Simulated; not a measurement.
# Carriers in PbS

How do electrons and holes move in PbS? Find the band edges, their curvature and the transport coefficients against doping.

Main program and level: unnamed code; DFT LDA, scalar-relativistic, plane waves, norm-conserving pseudopotentials.

### Step 1. The starting structure

Symmetry: R3m, No. 160, trigonal system. Conventional cell: a = 4.225 Å, b = 4.225 Å, c = 10.356 Å, α = 90.00°, β = 90.00°, γ = 120.00°. Nearest to Pb lie 6 S at 2.96 to 3.02 Å. Nearest to S lie 6 Pb at 2.96 to 3.02 Å. Farther neighbours and most contacts between anions are not listed.

### Step 2. A first look on a coarse mesh

A cheap first run: it tells metal from semiconductor and sets the mesh and the occupations of what follows.

File input.yaml:

```yaml
crystal:
  lattice:
    - [2.112662, 1.219746, 3.451916]
    - [-2.112662, 1.219746, 3.451916]
    - [0.0, -2.439492, 3.451916]
  atoms:
    - { symbol: Pb, position: [0.980566, 0.980566, 0.980566] }
    - { symbol: S, position: [0.475036, 0.475036, 0.475036] }
kpoints:
  mp_grid: { grid: [6, 6, 6] }
hamiltonian:
  xc: lda
  pseudopotentials: { kind: nc }
scf:
  occupations: { method: gaussian, width: 0.1 }
output:
  forces: true
  stress: true
  eigenvalues: true
```

On the command line:

```sh
dft run input.yaml --threads 4 --pin off --max-ram 9216MiB --backend cpu --events-out ev --progress --plain --runs-dir out
```

Numbers of over 12 decimals in the logs are rounded to 6 here.

What it wrote:

```text
Engine: dft, x86_64-unknown-linux-gnu
Pseudopotentials: kind: nc
Pseudopotential: Pb, nc, valence charge 14, recommended cutoff 761.918815 eV (normal), Pb.nc.paw (PseudoDojo's, or run here from an input of PseudoDojo's)
Pseudopotential: S, nc, valence charge 6, recommended cutoff 734.707429 eV (normal), S.nc.paw (PseudoDojo's, or run here from an input of PseudoDojo's)
Functional definition: SPW92
  exchange = slater_x
  correlation = pw_c
Crystal: 2 atoms, lattice volume = 53.372 Å³
Basis set: ecut = 761.918815 eV, 2637 PW (Γ)
Bands: 14, of which v1, the nominal top of the filled ones, is band 10 counted from 1 (9 counted from 0)
Symmetry: 6 space group operations
Space group: R3m (ITA 160), of the structure as read, at distance tolerance 3.8e-5 Å
k-points: 32 of 216 (time reversal used)
Non-local potential: Pb, projectors of the file, l = 0: 2, l = 1: 2, l = 2: 2
Non-local potential: S, projectors of the file, l = 0: 2, l = 1: 2, l = 2: 2
Initial density: superposition of atomic densities (chi_scale 0.1, normalization cell, long waves kept (reshape's long-wave potential 0.00 eV rms))
Initial wavefunctions: pseudopotential atomic-orbital guess
Functional: x = slater, c = lda
SCF iter   1: F=—  HF=-2214.120540 eV  |F-HF|=—  |Δ(HF+E_count)|=         —  Δρ=2.84e-2  dr2=9.65e-1  ethr=3.10e-3  ⟨swp⟩=6.3  Hψ=2782  notcnv=0
preconditioner: auto → none  [insulator: Δε(μ)=0.751 eV  Ē_g=15.149 eV  σ=0.100 eV  W_gap=1.00  n_scr=14 (ndim 8)  ℏωp=22.7 eV  f_vac=0.000  D(μ)=0.00/eV (n_scr^D=0)  ε∞_Penn≈3.3]
SCF iter   2: F=—  HF=-2213.899277 eV  |F-HF|=—  |Δ(HF+E_count)|=   2.21e-1  Δρ=1.64e-2  dr2=1.92e-1  ethr=3.10e-3  ⟨swp⟩=3.0  Hψ=1057  notcnv=0
SCF iter   3: F=—  HF=-2213.848871 eV  |F-HF|=—  |Δ(HF+E_count)|=   5.04e-2  Δρ=5.39e-3  dr2=1.36e-2  ethr=9.61e-4  ⟨swp⟩=2.9  Hψ=900  notcnv=0
SCF iter   4: F=—  HF=-2213.846402 eV  |F-HF|=—  |Δ(HF+E_count)|=   2.47e-3  Δρ=6.46e-4  dr2=2.40e-4  ethr=6.81e-5  ⟨swp⟩=1.6  Hψ=555  notcnv=0
SCF iter   5: F=—  HF=-2213.846387 eV  |F-HF|=—  |Δ(HF+E_count)|=   1.53e-5  Δρ=1.31e-4  dr2=6.28e-6  ethr=1.20e-6  ⟨swp⟩=2.5  Hψ=696  notcnv=0
SCF iter   6: F=—  HF=-2213.846386 eV  |F-HF|=—  |Δ(HF+E_count)|=   7.82e-7  Δρ=5.25e-5  dr2=2.91e-6  ethr=3.14e-8  ⟨swp⟩=2.1  Hψ=754  notcnv=0
SCF iter   7: F=-2213.846385 eV  HF=-2213.846385 eV  |F-HF|=6.48e-8  |Δ(HF+E_count)|=   7.46e-7  Δρ=1.12e-5  dr2=9.43e-8  ethr=5.00e-10  ⟨swp⟩=6.2  Hψ=2835  notcnv=0
SCF 1 converged in 7 iterations: F = -2213.846385 eV  dr2 = 9.43e-8
SCF converged after 7 iterations
Free energy (F): -2213.846385 eV
Harris-Foulkes:  -2213.846385 eV  (|F-HF|=6.48e-8)
Internal energy: -2213.846290 eV  (E = F + TS)
E sigma→0 (E₀):  -2213.846338 eV
Entropy (-TS):   -0.000095 eV (-0.048 meV/atom)
Fermi energy:    8.145881 eV
--- Per-component energies (eV) ---
  E_band       = -61.052034
  E_kinetic    = 1042.139685
  E_local      = -1203.550430  (includes V_loc(G=0)·N_el)
  E_nonlocal   = -347.053003
  E_hartree    = 419.115408
  E_xc         = -622.726822
  E_vxc        = -390.818391  (∫ρ·V_xc dr)
  E_ewald      = -1501.771129
  E_smearing   = -0.000095  (= −TS)
  E_closure    = 0.000000  (closes the sum)
  Σ components = -2213.846385   (vs F -2213.846385, Δ=0.00e0)
--- Forces (eV/Å), atoms counted from 1 ---
  atom   1  Pb     0.00000000     0.00000000     0.01120160
  atom   2  S      0.00000000    -0.00000000    -0.01120561
  max |Σ_I F_I| component: 4.01e-6 eV/Å
--- Stress (GPa, compression-positive) ---
       -3.733686       0.000000      -0.000000
        0.000000      -3.733686       0.000000
       -0.000000       0.000000      -3.719124
  P = ⅓ Tr σ = -3.7288 GPa (-37.288 kbar)
--- Band table (eV; the first three rows and the last of 32) ---
  k-point 0: bands = [... 6 lower, 1.8526, 5.9985, 5.9985, 6.0021, 12.9992, 13.0236, 13.0236, 14.7381]
  k-point 1: bands = [... 6 lower, 1.1703, 6.0677, 6.0705, 6.4745, 11.2969, 11.9102, 11.9103, 14.6226]
  k-point 2: bands = [... 6 lower, -0.1029, 6.2492, 6.2521, 7.2770, 9.4031, 10.5014, 10.5051, 15.2813]
  k-point 31: bands = [... 6 lower, -0.7950, 6.3785, 6.3785, 7.9343, 8.3573, 9.9197, 9.9197, 16.4870]
```

Run time: 7 s. Hardware: 4 threads of AMD EPYC (Zen 3), shared host; peak memory 0.37 GiB; 13 s of CPU time.

In the SCF lines HF is the Harris–Foulkes energy and dr2 the Hartree energy of the density residual, in eV; the loop may stop once dr2 is under the threshold and the program's other checks hold. Hψ counts applications of the Hamiltonian.

This step gave:

* free energy: -2213.8464 eV
* pressure: -3.729 GPa
* energy per atom: -1106.9232 eV
* volume per atom: 26.69 Å³/atom
* VBM k: 0, 0, -0.5
* CBM k: 0, 0, -0.5
* gap on the ground-state mesh: 0.3384 eV
* direct gap on the ground-state mesh: 0.3384 eV

The cell starts stretched (-3.7 GPa), and the mesh shows a gap of 0.34 eV.

### Step 3. Relaxing the structure

Gaps and masses hang on the geometry, which is therefore relaxed at this level first.

input.yaml, the sections that differ from step 2:

```yaml
kpoints:
  mp_grid: { grid: [12, 12, 12] }
scf:
  occupations: { method: gaussian, width: 0.02 }
relax:
  adjacent_minimum: "off"
  f_tol: 0.005
  max_steps: 80
  cell: { stress_tol: 0.05 }
# crystal, hamiltonian, output: as in step 2
```

What it wrote:

```text
[...]
Crystal: 2 atoms, lattice volume = 53.372 Å³
Basis set: ecut = 761.918815 eV, 2637 PW (Γ)
Bands: 14, of which v1, the nominal top of the filled ones, is band 10 counted from 1 (9 counted from 0)
Symmetry: 6 space group operations
[...]
k-points: 189 of 1728 (time reversal used)
[...]
SCF iter   1: F=—  HF=-2214.119720 eV  |F-HF|=—  |Δ(HF+E_count)|=         —  Δρ=2.85e-2  dr2=9.70e-1  ethr=3.10e-3  ⟨swp⟩=6.4  Hψ=17130  notcnv=0
[...]
SCF iter   7: F=-2213.843420 eV  HF=-2213.843420 eV  |F-HF|=5.07e-8  |Δ(HF+E_count)|=   7.86e-7  Δρ=1.10e-5  dr2=8.35e-8  ethr=5.00e-10  ⟨swp⟩=6.0  Hψ=16221  notcnv=0
SCF 1 converged in 7 iterations: F = -2213.843420 eV  dr2 = 8.35e-8
relax step   1: F+E_penalty+E_count = -2213.84342002 eV  Δ(F+E_penalty+E_count) = +0.000e0 eV  max|allowed force component| = 1.558e-3 eV/Å  Δτ_max = 0.0000 Å  P = -3.676 GPa  Ω = 53.372 Å³  (7 SCF iters, dr2 threshold 1.00e-7 eV, accepted)
Crystal: 2 atoms, lattice volume = 48.114 Å³
Basis set: ecut = 761.918815 eV, 2277 PW (Γ)
[...]
iter 1 solved again at ethr=1.88e-5 eV; its pass at ethr=3.10e-3 eV (dr2=3.77e-3 eV) is discarded
[...]
SCF iter   5: F=-2213.869907 eV  HF=-2213.869907 eV  |F-HF|=2.23e-8  |Δ(HF+E_count)|=   5.53e-7  Δρ=2.01e-5  dr2=9.16e-8  ethr=1.00e-9  ⟨swp⟩=6.5  Hψ=16469  notcnv=0
SCF 2 converged in 5 iterations: F = -2213.869907 eV  dr2 = 9.16e-8
relax step   2: F+E_penalty+E_count = -2213.86990692 eV  Δ(F+E_penalty+E_count) = -2.649e-2 eV  max|allowed force component| = 5.139e-2 eV/Å  Δτ_max = 0.0047 Å  P = +2.653 GPa  Ω = 48.114 Å³  energy of the carried Pulay correction = +1.590e-4 eV  (5 SCF iters, dr2 threshold 2.00e-7 eV, accepted)
Crystal: 2 atoms, lattice volume = 50.172 Å³
Basis set: ecut = 761.918815 eV, 2421 PW (Γ)
[...]
SCF iter   5: F=-2213.884747 eV  HF=-2213.884747 eV  |F-HF|=9.20e-9  |Δ(HF+E_count)|=   2.50e-8  Δρ=9.46e-6  dr2=2.32e-8  ethr=1.00e-9  ⟨swp⟩=7.8  Hψ=14185  notcnv=0
SCF 3 converged in 5 iterations: F = -2213.884747 eV  dr2 = 2.32e-8
relax step   3: F+E_penalty+E_count = -2213.88474739 eV  Δ(F+E_penalty+E_count) = -1.484e-2 eV  max|allowed force component| = 2.743e-2 eV/Å  Δτ_max = 0.0010 Å  P = -0.243 GPa  Ω = 50.172 Å³  energy of the carried Pulay correction = +9.484e-5 eV  (5 SCF iters, dr2 threshold 2.00e-7 eV, accepted)
[...]
relax step   4: F+E_penalty+E_count = -2213.88502717 eV  Δ(F+E_penalty+E_count) = -2.798e-4 eV  max|allowed force component| = 2.544e-2 eV/Å  Δτ_max = 0.0024 Å  P = -0.015 GPa  Ω = 49.990 Å³  energy of the carried Pulay correction = +1.004e-4 eV  (4 SCF iters, dr2 threshold 1.59e-7 eV, accepted)
[...]
relax step   5: F+E_penalty+E_count = -2213.88550176 eV  Δ(F+E_penalty+E_count) = -4.746e-4 eV  max|allowed force component| = 1.584e-3 eV/Å  Δτ_max = 0.0188 Å  P = +0.010 GPa  Ω = 49.956 Å³  energy of the carried Pulay correction = +1.014e-4 eV  (5 SCF iters, dr2 threshold 4.05e-8 eV, accepted)
[...]
SCF iter   4: F=-2213.885355 eV  HF=-2213.885355 eV  |F-HF|=2.27e-12  |Δ(HF+E_count)|=   1.40e-9  Δρ=2.88e-7  dr2=8.76e-12  ethr=1.00e-12  ⟨swp⟩=7.7  Hψ=18537  notcnv=0
SCF 6 converged in 4 iterations: F = -2213.885355 eV  dr2 = 8.76e-12
relax step   6: F+E_penalty+E_count = -2213.88535493 eV  Δ(F+E_penalty+E_count) = +1.468e-4 eV  max|allowed force component| = 1.599e-3 eV/Å  Δτ_max = 0.0000 Å  P = +0.014 GPa  Ω = 49.956 Å³  stress off target by 1.46e-2 GPa  SCF on the basis re-selected at this cell (its energy is not comparable with the rows above)  (4 SCF iters)
basis re-selected at this cell: Δ(F+E_penalty+E_count) = +1.468e-4 eV, ΔP = +0.004 GPa vs the last step (what re-selecting the basis moved, of the pressure what is left beyond the Pulay correction that the steps carried, after the strain that the cell walked since its last selection, with what the two solves' SCF thresholds leave and, on support functions, any second-order correction that the steps lacked; it is no m [...]
SCF converged after 4 iterations
Free energy (F): -2213.885355 eV
[...]
Internal energy: -2213.885354 eV  (E = F + TS)
E sigma→0 (E₀):  -2213.885354 eV
Entropy (-TS):   -0.000001 eV (-0.001 meV/atom)
Fermi energy:    9.173248 eV
[...]
--- Forces (eV/Å), atoms counted from 1 ---
  atom   1  Pb    -0.00000000    -0.00000000    -0.00159868
  atom   2  S     -0.00000000     0.00000000     0.00159911
  max |Σ_I F_I| component: 4.30e-7 eV/Å
--- Stress (GPa, compression-positive) ---
        0.014574       0.000000      -0.000000
        0.000000       0.014574      -0.000000
       -0.000000      -0.000000       0.013532
  P = ⅓ Tr σ = 0.0142 GPa (0.142 kbar)
--- Band table (eV; the first three rows and the last of 189) ---
  k-point 0: bands = [... 6 lower, 3.0468, 6.7501, 6.7503, 6.7503, 14.2983, 14.2984, 14.2984, 15.6350]
  k-point 1: bands = [... 6 lower, 2.8002, 6.7705, 6.7706, 6.9373, 13.5801, 13.8567, 13.8567, 15.6444]
  k-point 2: bands = [... 6 lower, 2.1945, 6.8308, 6.8310, 7.3674, 12.4040, 13.0124, 13.0125, 15.6047]
  k-point 188: bands = [... 6 lower, -0.1271, 7.1864, 7.1864, 9.1336, 9.2131, 10.8400, 10.8400, 17.6607]
--- Relaxed structure (5 steps of the walk, 5 accepted, 1 SCFs on fresh bases) ---
  F+E_penalty+E_count = -2213.88535493 eV   max|allowed force component| = 1.599e-3 eV/Å   (the final SCF, on the basis selected at the relaxed cell)
  cell:  # Å, volume = 49.9565 Å³
    - [2.066975, 1.193368, 3.375444]
    - [-2.066975, 1.193368, 3.375444]
    - [0, -2.386737, 3.375444]
  atoms:
    - { symbol: Pb, position: [0.977964, 0.977964, 0.977964] }
    - { symbol: S, position: [0.477638, 0.477638, 0.477638] }
```

The job ended after 3.1 min (4 threads; peak memory 0.63 GiB; 8.8 min of CPU time).

Relaxation path:

```csv
step,energy less that of the first step (eV),largest force component (eV/Å),pressure (GPa),volume (Å³)
1,0.0000,0.0016,-3.68,53.37
2,-0.0265,0.0514,2.65,48.11
3,-0.0413,0.0274,-0.24,50.17
4,-0.0416,0.0254,-0.02,49.99
5,-0.0421,0.0016,0.01,49.96
6*,-0.0419,0.0016,0.01,49.96
```

Relaxation steps marked * repeat the geometry before them on a plane-wave basis chosen anew for their cell, so energy and pressure can jump there.

The run keeps the 6 symmetry operations that it works with, so distortions that break them were not tested.

```
     cell as run  before  after  change
           a (Å)   4.227  4.134  -2.2 %
           b (Å)   4.227  4.134  -2.2 %
           c (Å)   4.227  4.134  -2.2 %
           α (°)   59.98  60.00  +0.0 %
           β (°)   59.98  60.00  +0.0 %
           γ (°)   59.98  60.00  +0.0 %
volume (Å³/atom)   26.69  24.98  -6.4 %
```

The atoms that moved most (Å, as changes of fractional coordinates times the final cell):

```csv
atom,dx,dy,dz,length
Pb1,0.000,0.000,-0.026,0.026
S2,0.000,0.000,0.026,0.026
```

The relaxed structure:

```cif
data_structure
_symmetry_space_group_name_H-M 'P 1'
_symmetry_Int_Tables_number 1
_cell_length_a 4.1340
_cell_length_b 4.1340
_cell_length_c 4.1340
_cell_angle_alpha 59.999
_cell_angle_beta 59.999
_cell_angle_gamma 59.999
_cell_volume 49.96
loop_
_atom_site_label
_atom_site_type_symbol
_atom_site_fract_x
_atom_site_fract_y
_atom_site_fract_z
_atom_site_occupancy
Pb1 Pb 0.97796 0.97796 0.97796 1
S2 S 0.47764 0.47764 0.47764 1
```

Numbers from this step:

```yaml
free_energy: -2213.8854 eV
pressure: 0.01423 GPa
energy_per_atom: -1106.9427 eV
volume_per_atom: 24.98 Å³/atom
gap_on_the_ground_state_mesh: 0.07787 eV
direct_gap_on_the_ground_state_mesh: 0.07787 eV
```

The relaxation ends with a largest force component of 0.0016 eV/Å and a pressure of 0.01 GPa.

### Step 4. Tighter thresholds

The runs that follow take small differences, which need a base closer to rest than an ordinary relaxation gives.

input.yaml, the sections that differ from step 3:

```yaml
crystal:
  lattice:
    - [2.0669748644, 1.1933684944, 3.3754438458]
    - [-2.0669748644, 1.1933684944, 3.3754438458]
    - [0.0, -2.3867369887, 3.3754438458]
  atoms:
    - { symbol: Pb, position: [0.9779635336, 0.9779635336, 0.9779635336] }
    - { symbol: S, position: [0.4776384664, 0.4776384664, 0.4776384664] }
scf:
  occupations: { method: gaussian, width: 0.01 }
relax:
  adjacent_minimum: "off"
  f_tol: 0.001
  max_steps: 60
  cell: { stress_tol: 0.01 }
# kpoints, hamiltonian, output: as in step 3
```

What it wrote:

```text
[...]
Crystal: 2 atoms, lattice volume = 49.956 Å³
Basis set: ecut = 761.918815 eV, 2421 PW (Γ)
Bands: 14, of which v1, the nominal top of the filled ones, is band 10 counted from 1 (9 counted from 0)
Symmetry: 6 space group operations
[...]
k-points: 189 of 1728 (time reversal used)
[...]
k-point 188: bands = [... 6 lower, -0.1293, 7.1836, 7.1836, 9.1304, 9.2090, 10.8367, 10.8367, 17.6568]
--- Relaxed structure (4 steps of the walk, 4 accepted, 1 SCFs on fresh bases) ---
[...]
cell:  # Å, volume = 49.9675 Å³
    - [2.067146, 1.193467, 3.375627]
    - [-2.067146, 1.193467, 3.375627]
    - [0, -2.386934, 3.375627]
  atoms:
    - { symbol: Pb, position: [0.977812, 0.977812, 0.977812] }
    - { symbol: S, position: [0.477790, 0.477790, 0.477790] }
[key lines of the parts left out:]
SCF converged after 5 iterations
Free energy (F): -2213.885358 eV
Fermi energy:    9.169721 eV
P = ⅓ Tr σ = 0.0001 GPa (0.001 kbar)
```

Wall time 2 min (4 threads); peak memory 0.61 GiB; 6 min of CPU time.

Little changed from the start: no atom moved by 0.005 Å and no cell edge by 0.1 %.

Numbers from this step:

- pressure: 1.48e-4 GPa
- CBM k: -0.5, -0.5, -0.5
- gap on the ground-state mesh: 0.07851 eV
- direct gap on the ground-state mesh: 0.07852 eV

Between step 3 and this run (smearing width 0.01 eV and other force threshold) the value for the gap on the ground-state mesh moves from 0.0779 eV to 0.0785 eV.

### Step 5. Band mesh and path

A mesh of 14×14×14 points at fixed density shows where the extrema lie and feeds the interpolation.

File input.yaml:

```yaml
crystal:
  lattice:
    - [2.0671458482, 1.193467212, 3.3756265224]
    - [-2.0671458482, 1.193467212, 3.3756265224]
    - [0.0, -2.3869344239, 3.3756265225]
  atoms:
    - { symbol: Pb, position: [0.9778121493, 0.9778121493, 0.9778121493] }
    - { symbol: S, position: [0.4777898507, 0.4777898507, 0.4777898507] }
kpoints:
  mp_grid: { grid: [12, 12, 12] }
  band_path:
    path:
      - [[0.0, 0.0, 0.0], [0.49999916, 0.5, -8.4e-07], [0.62499958, 0.37500021, -6.3e-07]]
      - [[0.37500063, 6.3e-07, -0.375], [0.0, 0.0, 0.0], [0.50000042, 4.2e-07, 0.0], [0.5, 0.25000042, -0.25000042], [0.49999916, 0.5, -8.4e-07]]
    npoints: 8
hamiltonian:
  xc: lda
  pseudopotentials: { kind: nc }
scf:
  occupations: { method: gaussian, width: 0.01 }
  n_extra_bands: 8
output:
  eigenvalues: true
  boltztrap: { nscf_kmesh: [14, 14, 14] }
checkpoint:
  read: start.run
  write: ck
  compress: false
  write_wavefunctions: false
  write_every: 100000
```

What it wrote:

```text
[...]
Crystal: 2 atoms, lattice volume = 49.967 Å³
Basis set: ecut = 761.918815 eV, 2421 PW (Γ)
Bands: 18, of which v1, the nominal top of the filled ones, is band 10 counted from 1 (9 counted from 0)
Symmetry: 6 space group operations
[...]
k-points: 189 of 1728 (time reversal used)
[...]
SCF iter   2: F=-2213.885358 eV  HF=-2213.885358 eV  |F-HF|=2.55e-11  |Δ(HF+E_count)|=   4.22e-7  Δρ=2.32e-7  dr2=3.71e-11  ethr=1.00e-12  ⟨swp⟩=7.3  Hψ=14357  notcnv=0
SCF 1 converged in 2 iterations: F = -2213.885358 eV  dr2 = 3.71e-11
NSCF: frozen V_eff on 50 k-points
[...]
SCF converged after 2 iterations
Free energy (F): -2213.885358 eV
[...]
Internal energy: -2213.885358 eV  (E = F + TS)
E sigma→0 (E₀):  -2213.885358 eV
Fermi energy:    9.169720 eV
[...]
--- Band table (eV; the first three rows and the last of 189) ---
  k-point 0: bands = [... 6 lower, 3.0427, 6.7477, 6.7477, 6.7477, 14.2941, 14.2941, 14.2941, 15.6320, ... 4 higher]
  k-point 1: bands = [... 6 lower, 2.7963, 6.7680, 6.7680, 6.9346, 13.5762, 13.8526, 13.8526, 15.6412, ... 4 higher]
  k-point 2: bands = [... 6 lower, 2.1910, 6.8283, 6.8284, 7.3643, 12.4003, 13.0087, 13.0087, 15.6014, ... 4 higher]
  k-point 188: bands = [... 6 lower, -0.1293, 7.1836, 7.1836, 9.1304, 9.2090, 10.8367, 10.8367, 17.6568, ... 4 higher]
```

The job ended after 39 s (4 threads; peak memory 0.6 GiB; 2.4 min of CPU time).

This step gave:

| Item | Value |
| --- | --- |
| direct gap on the ground-state mesh | 0.07853 eV |

Electronic bands along the path, in eV, zero at the Fermi level of the run; v1 is the highest filled band, c1 the lowest empty one:

| point | v3 | v2 | v1 | c1 | c2 | c3 | c4 |
| --- | --- | --- | --- | --- | --- | --- | --- |
| Γ | -2.42 | -2.42 | -2.42 | 5.12 | 5.12 | 5.12 | 6.46 |
| halfway | -3.14 | -3.14 | -1.95 | 2.26 | 4.39 | 4.81 | 4.81 |
| X | -5.69 | -3.80 | -3.80 | 3.49 | 5.56 | 5.66 | 5.66 |
| halfway | -5.58 | -3.66 | -3.48 | 3.59 | 5.12 | 5.39 | 5.49 |
| U | -5.24 | -3.26 | -2.76 | 3.16 | 4.01 | 4.97 | 6.02 |
| jump to K | -5.24 | -3.26 | -2.76 | 3.16 | 4.01 | 4.97 | 6.02 |
| halfway | -3.44 | -1.91 | -0.67 | 1.19 | 2.25 | 3.94 | 7.36 |
| Γ | -2.42 | -2.42 | -2.42 | 5.12 | 5.12 | 5.12 | 6.46 |
| halfway | -2.25 | -2.25 | -1.32 | 2.15 | 3.00 | 3.00 | 6.63 |
| L | -1.99 | -1.99 | -0.04 | 0.04 | 1.67 | 1.67 | 8.49 |
| halfway | -3.80 | -3.34 | -1.13 | 1.28 | 3.24 | 3.92 | 7.83 |
| W | -4.86 | -4.86 | -1.16 | 1.95 | 4.52 | 4.52 | 8.06 |
| halfway | -5.46 | -4.15 | -2.67 | 3.81 | 3.88 | 5.24 | 6.31 |
| X | -5.69 | -3.80 | -3.80 | 3.49 | 5.56 | 5.66 | 5.66 |

The electronic bands as a text plot (rows in eV, shown from -5.7 to 4.8 only):

```
    4.6 |  +++++  +        +       +++  +               ++++  +
    4.2 | +     ++       ++ +++++++      ++            ++  ++
    3.7 |         +++ +++          ++    +++          ++     ++++
    3.3 |       ++   +   +++       ++                ++
    2.8 |  ++                    ++        ++       +
    2.4 |     ++           +++  +            ++      +      +
    2.0 |    +                ++ ++         +  ++ +++    +++
    1.5 |                   ++               ++  +     ++
    1.1 |                     +++              +     ++
    0.7 |                                           +
    0.2 |                                       ++++
   -0.2 |                                       ****
   -0.7 |                     ***              *    *
   -1.1 |    *                   **          **      ******
   -1.5 |  **               **     **      **              **
   -2.0 | *   **           *  *****      **  *******
   -2.4 |**                 **     **********     ***
   -2.8 |  ***           ***     ****               **       *
   -3.3 |     ****     ****     *                    **       **
   -3.7 |         *******     **                      **       **
   -4.2 |         *                                    *     **
   -4.6 |                   **                          ** **
   -5.0 |                 **                              ***
   -5.5 |          *******                                   ****
         Γ           X  U|K            Γ         L        W     X
```

The path shows a direct gap of 0.08 eV (valence top at L, conduction bottom at L).

(Part 1 of 2 ends here.)

[Launcher and loader lines and one remark on files are left out of these logs.]

[Logs are printed without paths, hosts, clocks, repeated set-up lines and the standing remarks that a program may print on its own settings, such as how far it seeks lower states.]

[Hosts, paths, dates, database ids (printed as entryN), source tags and the programs' standing remarks are cut or masked in the printed files.]
